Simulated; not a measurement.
# Calculated records

```json
{"subject": "The energy per atom of Ta2Se (P4/nmm)", "lattice_ang": [[3.3752, -0.0, 0.0], [-0.0, 3.3752, 0.0], [0.0, 0.0, 10.2849]], "atoms": [["Ta", 0.5, 0.0, 0.7675], ["Ta", 1.0, 0.5, 0.2325], ["Ta", 1.0, 0.5, 0.9257], ["Ta", 0.5, 1.0, 0.0743], ["Se", 0.0, 0.5, 0.6489], ["Se", 0.5, 0.0, 0.3511]], "method": "plane-wave PAW DFT, r2SCAN; relaxation of a reference phase for chemical potentials; PAW set soft_1", "program": "unnamed code", "settings": "cutoff 500 eV, 11×11×4 k-mesh, smearing width 0.05 eV, PAW set soft 1", "cost": "1 run, 62 s in all on 4 threads of Arm Neoverse V1, shared host (the runs of this entry)", "results": {"formation_energy_from_ta_bcc_and_se_trigonal_grey_selenium": "-0.527 eV/atom", "volume_per_atom_start_and_end": "19.52 and 19.53 Å³", "cell_vectors_at_the_end_lengths": "3.375, 3.375, 10.285 Å"}}
```

[Logs are printed without paths, hosts, clocks, repeated set-up lines and the standing remarks that a program may print on its own settings, such as how far it seeks lower states.]

[Hosts, paths, dates, database ids (printed as entryN), source tags and the programs' standing remarks are cut or masked in the printed files.]
